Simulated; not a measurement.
# Monolayer T-PbI2: surface electronic structure, part 2 of 2

Aim: the bands that angle-resolved photoemission would see on monolayer T-PbI2, and the vacuum level.

DFT, PBEsol, plane-wave PAW, default files, scalar-relativistic (the session's first sound run).

So far, gap on the k-mesh (eV): step 2 (relaxing the atoms) 2.44.

## Step 3: Layer-resolved bands, DOS and potential (continued)

Maxima picked by a test of local sharpness, so broad peaks and shoulders can be missing; peaks within 0.45 eV of a curve's cut are left out. Valence peaks, by row:

| photon energy (eV) | binding energy (eV) | height (% of the maximum within 13 eV) | main shell | its share (%) |
| --- | --- | --- | --- | --- |
| 21.2 | 7.104 | 9.204 | I 5p | 63.02 |
| 21.2 | 2.654 | 31.09 | I 5p | 81.59 |
| 21.2 | 1.804 | 54.88 | I 5p | 88.02 |
| 21.2 | 0.8545 | 100 | I 5p | 98.99 |
| 21.2 | 0.2045 | 42.59 | I 5p | 97.97 |
| 40.8 | 15.8 | 3017 | Pb 5d | 99.98 |
| 40.8 | 11.25 | 33.3 | I 5s | 66 |
| 40.8 | 7.104 | 6.706 | I 5p | 83.53 |
| 40.8 | 2.654 | 34.69 | I 5p | 70.62 |
| 40.8 | 1.804 | 58.37 | I 5p | 79.92 |
| 40.8 | 0.8545 | 100 | I 5p | 95.6 |
| 400 | 15.8 | 225.8 | Pb 5d | 99.47 |
| 400 | 11.25 | 100 | I 5s | 98.27 |
| 400 | 7.104 | 20.96 | Pb 6s | 67.89 |
| 400 | 2.654 | 20.46 | I 5p | 89.19 |
| 400 | 1.804 | 37.4 | I 5p | 92.91 |
| 400 | 0.8545 | 72.11 | I 5p | 98.76 |
| 400 | 0.2045 | 32.94 | I 5p | 91.12 |
| 1487 | 15.8 | 1058 | Pb 5d | 99.88 |
| 1487 | 11.25 | 100 | I 5s | 95.37 |
| 1487 | 7.104 | 26.02 | Pb 6s | 70.44 |
| 1487 | 2.654 | 26.48 | I 5p | 84.1 |
| 1487 | 1.804 | 47.39 | I 5p | 89.5 |
| 1487 | 0.8545 | 88.98 | I 5p | 97.68 |
| 1487 | 0.2045 | 40.55 | I 5p | 90.35 |
| 9252 | 15.8 | 405.2 | Pb 5d | 99.74 |
| 9252 | 11.25 | 100 | I 5s | 96.33 |
| 9252 | 7.104 | 31.64 | Pb 6s | 84.22 |
| 9252 | 2.654 | 15.7 | I 5p | 68.35 |
| 9252 | 1.804 | 26.31 | I 5p | 77.66 |
| 9252 | 0.8545 | 43.66 | I 5p | 95.92 |
| 9252 | 0.1545 | 23.17 | I 5p | 75.8 |

From the valence-band maximum. Planar mean, electrostatic potential against z:

| z (Å) | planar mean, electrostatic potential (eV) |
| --- | --- |
| 0 | 6.33 |
| 1 | 6.33 |
| 2 | 6.33 |
| 3 | 6.33 |
| 4 | 6.33 |
| 5 | 6.30 |
| 6 | 5.82 |
| 7 | 0.992 |
| 8 | -0.365 |
| 9 | -3.89 |
| 10 | -2.20 |
| 11 | 0.461 |
| 12 | 2.54 |
| 13 | 6.12 |
| 14 | 6.32 |
| 15 | 6.33 |
| 16 | 6.33 |
| 17 | 6.33 |
| 18 | 6.33 |

Recipe: projected DOS times atomic cross section and asymmetry factor (linear light, 0° from the polarisation), occupied states only, Fermi edge at 20 K, a Lorentzian width of 0.1 eV growing by 0 eV per eV of binding energy, and a resolution of 0.3 eV. Each atom is damped by exp[−depth/(λ cos θ)], θ = 0° from the normal, λ from the universal curve. Curves are cut 10 eV under the photon energy, above any shell that the free atom's threshold puts out of reach, or at the lower edge of the window: 10.2 eV at 21.2 eV, 17.7 eV at 40.8 eV, 17.7 eV at 400 eV, 17.7 eV at 1486.7 eV and 17.7 eV at 9251.7 eV. Matrix elements of the solid and inelastic losses aren't modelled, nor non-dipole terms, which matter above 3 keV.

How the area divides among the shells (%):

| shell | 21.2 eV | 40.8 eV | 400 eV | 1486.7 eV | 9251.7 eV |
| --- | --- | --- | --- | --- | --- |
| I 5s | 0.0 | 0.9 | 23.0 | 9.2 | 18.9 |
| I 5p | 91.8 | 8.8 | 35.6 | 17.8 | 17.5 |
| Pb 6s | 1.8 | 0.0 | 4.3 | 2.3 | 6.8 |
| Pb 6p | 6.4 | 1.2 | 1.0 | 1.0 | 2.4 |
| Pb 5d | 0.0 | 89.0 | 36.1 | 69.7 | 54.4 |

Regions along c: top from 10.7 to 15.2 Å, middle from 8.7 to 9.9 Å.

States with weight above 0.08 nearest the zero at K of the zone, within the window kept, -6.7 to 5.8 eV (levels that the program groups as degenerate share a row):

| E (eV) | weight, total | weight, top | weight, middle |
| --- | --- | --- | --- |
| -2.54 | 2.00 | 0.51 | 0.42 |
| -2.27 | 1.00 | 0.33 | 0.04 |
| -0.93 | 2.00 | 0.66 | 0.16 |
| -0.10 | 1.00 | 0.37 | 0.10 |
| 4.04 | 2.00 | 0.38 | 0.78 |
| 4.63 | 1.00 | 0.24 | 0.09 |

States with weight above 0.08 nearest the zero at Γ of the zone, within the window kept, -6.7 to 5.8 eV (levels that the program groups as degenerate share a row):

| E (eV) | weight, total | weight, top | weight, middle |
| --- | --- | --- | --- |
| -6.56 | 1.00 | 0.14 | 0.43 |
| -1.07 | 1.00 | 0.29 | 0.09 |
| -0.84 | 2.00 | 0.66 | 0.16 |
| -0.59 | 2.00 | 0.72 | 0.10 |
| -0.38 | 1.00 | 0.24 | 0.17 |
| 2.44 | 1.00 | 0.20 | 0.12 |
| 3.47 | 2.00 | 0.25 | 0.89 |
| 5.73 | 1.00 | 0.33 | 0.06 |

States with weight above 0.08 nearest the zero at M of the zone, within the window kept, -6.7 to 5.8 eV (levels that the program groups as degenerate share a row):

| E (eV) | weight, total | weight, top | weight, middle |
| --- | --- | --- | --- |
| -2.96 | 1.00 | 0.27 | 0.16 |
| -1.81 | 1.00 | 0.28 | 0.16 |
| -1.77 | 1.00 | 0.28 | 0.15 |
| -0.88 | 1.00 | 0.33 | 0.08 |
| -0.69 | 1.00 | 0.38 | 0.02 |
| -0.58 | 1.00 | 0.31 | 0.14 |
| 3.28 | 1.00 | 0.21 | 0.19 |
| 4.18 | 1.00 | 0.18 | 0.46 |
| 4.37 | 1.00 | 0.24 | 0.23 |
| 5.62 | 1.00 | 0.27 | 0.21 |

The largest force component on a free atom is 0.052 eV/Å, a little over the usual target of 0.03 eV/Å.

## Step 4: With spin–orbit coupling

This step: DFT, PBEsol, plane-wave PAW, default files, with spin-orbit coupling.

Spin–orbit coupling splits and shifts levels of heavy atoms, so the bands are solved again with spinors.

The input, input.yaml:

```yaml
crystal:
  lattice:
    - [4.5549999999, 0.0, 0.0]
    - [-2.2774999999, 3.9447457141, 0.0]
    - [0.0, 0.0, 18.69781]
  atoms:
    - { symbol: I, position: [0.3333333333, 0.6666666667, 0.5982733164] }
    - { symbol: Pb, position: [0.0, 0.0, 0.5] }
    - { symbol: I, position: [0.6666666667, 0.3333333333, 0.4017266836] }
kpoints:
  mp_grid: { grid: [6, 6, 1] }
  band_path:
    path:
      - [0.3333333333333, 0.3333333333333, 0.0]
      - [0.0, 0.0, 0.0]
      - [0.5, 0.0, 0.0]
      - [0.3333333333333, 0.3333333333333, 0.0]
    npoints: 20
scf:
  occupations: { method: fermi_dirac, width: 0.02 }
  n_extra_bands: 18
hamiltonian:
  xc: pbesol
  pseudopotentials: { kind: paw_fr }
output:
  forces: true
  write_potential: true
  volumetric_format: []
  fatbands: true
magnetization:
  noncollinear: true
  spin_orbit: true
```

Started as:

```bash
dft run input.yaml --threads 4 --pin off --max-ram 10240MiB --backend cpu --events-out ev --progress --plain --runs-dir out
```

The job ended after 4.2 min (4 threads of AMD EPYC 7571, shared host; peak memory 2.2 GiB; 16 min of CPU time).

Numbers from this step:

```
free energy                                                         : -26664.8596 eV
Fermi energy                                                        : -1.171 eV
gap on the k-mesh                                                   : 1.723 eV
gap on the path                                                     : 1.717 eV
least direct gap on the path                                        : 1.993 eV
valence top on path                                                 : 0.0063 eV
ionisation potential, upper face                                    : 6.194 eV
upper vacuum level less the lowest empty level (Kohn–Sham affinity) : 4.471 eV
ionisation potential, lower face                                    : 6.194 eV
```

Electronic bands along the path, in eV, zero at the valence-band maximum; v1 is the highest filled band, c1 the lowest empty one:

| point | v4 | v3 | v2 | v1 | c1 | c2 |
| --- | --- | --- | --- | --- | --- | --- |
| K | -0.99 | -0.99 | -0.15 | -0.15 | 3.27 | 3.27 |
| halfway | -0.72 | -0.72 | -0.05 | -0.05 | 2.75 | 2.75 |
| Γ | -0.39 | -0.39 | -0.27 | -0.27 | 1.72 | 1.72 |
| halfway | -0.58 | -0.58 | -0.10 | -0.10 | 2.52 | 2.52 |
| M | -0.62 | -0.62 | -0.47 | -0.47 | 2.77 | 2.77 |
| halfway | -0.81 | -0.81 | -0.26 | -0.26 | 3.10 | 3.10 |
| K | -0.99 | -0.99 | -0.15 | -0.15 | 3.27 | 3.27 |

The two runs compared:

| quantity | this run | base run | difference |
| --- | --- | --- | --- |
| ionisation potential, upper face (eV) | 6.1943 | 6.3273 | -0.133 |
| upper vacuum level less the lowest empty level (Kohn–Sham affinity) (eV) | 4.4714 | 3.9105 | 0.561 |
| gap on the path (eV) | 1.7166 | 2.4168 | -0.700 |
| gap on the k-mesh (eV) | 1.7229 | 2.4439 | -0.721 |

One result that differs is the gap on the k-mesh, 1.72 eV against 2.44 eV.

## Step 5: Summary of results

* ionisation potential: 6.33 eV
* electron affinity (Kohn–Sham): 3.91 eV

What this shows: The valence top of monolayer T-PbI2 lies 6.33 eV below the vacuum and the lowest empty level 3.91 eV without spin–orbit coupling (6.19 and 4.47 eV with it). The gap on the path is indirect, from a point between K and Γ to Γ; with spin–orbit coupling it is indirect, from a point between K and Γ to Γ, 1.72 eV. At 21.2 eV the valence spectrum has its highest listed peaks within 9.75 eV at 0.2 eV (I 5p), 0.9 eV (I 5p), 1.8 eV (I 5p) and 2.7 eV (I 5p). At 1486.7 eV the valence spectrum has its highest listed peaks within 13 eV at 0.2 eV (I 5p), 0.9 eV (I 5p), 1.8 eV (I 5p), 2.7 eV (I 5p) and 11.3 eV (I 5s), and the deeper Pb 5d line at 15.8 eV is higher still (without the spin–orbit splitting that a measurement shows). The shell named is the one with most of the intensity, cross sections included, not always the one with most states there. In the main run, from 1486.7 eV towards hard X-rays the I 5s share grows by 10 points, as its cross section falls more slowly with photon energy than those of the shells it gains on. With spin-orbit coupling on, the ionisation potential moves from 6.33 to 6.19 eV. The in-plane lattice is the parent's, not this functional's own, and band edges are sensitive to such strain. Where the k-mesh misses a band edge that the path finds, ionisation potential and affinity are moved to the path's edges (step: bands). Semilocal functionals put filled localised shells such as Pb 5d too near the top of the filled states. The affinity uses the Kohn–Sham gap, which is too small, so the true affinity is lower and the true ionisation potential usually higher.

[Logs are printed without paths, hosts, clocks, repeated set-up lines and the standing remarks that a program may print on its own settings, such as how far it seeks lower states.]

[Hosts, paths, dates, database ids (printed as entryN), source tags and the programs' standing remarks are cut or masked in the printed files.]

[Maps of the electrostatic potential energy from the program leave out the sawtooth potential of an applied field or a dipole correction, so their vacuum need not be flat; work functions include it.]
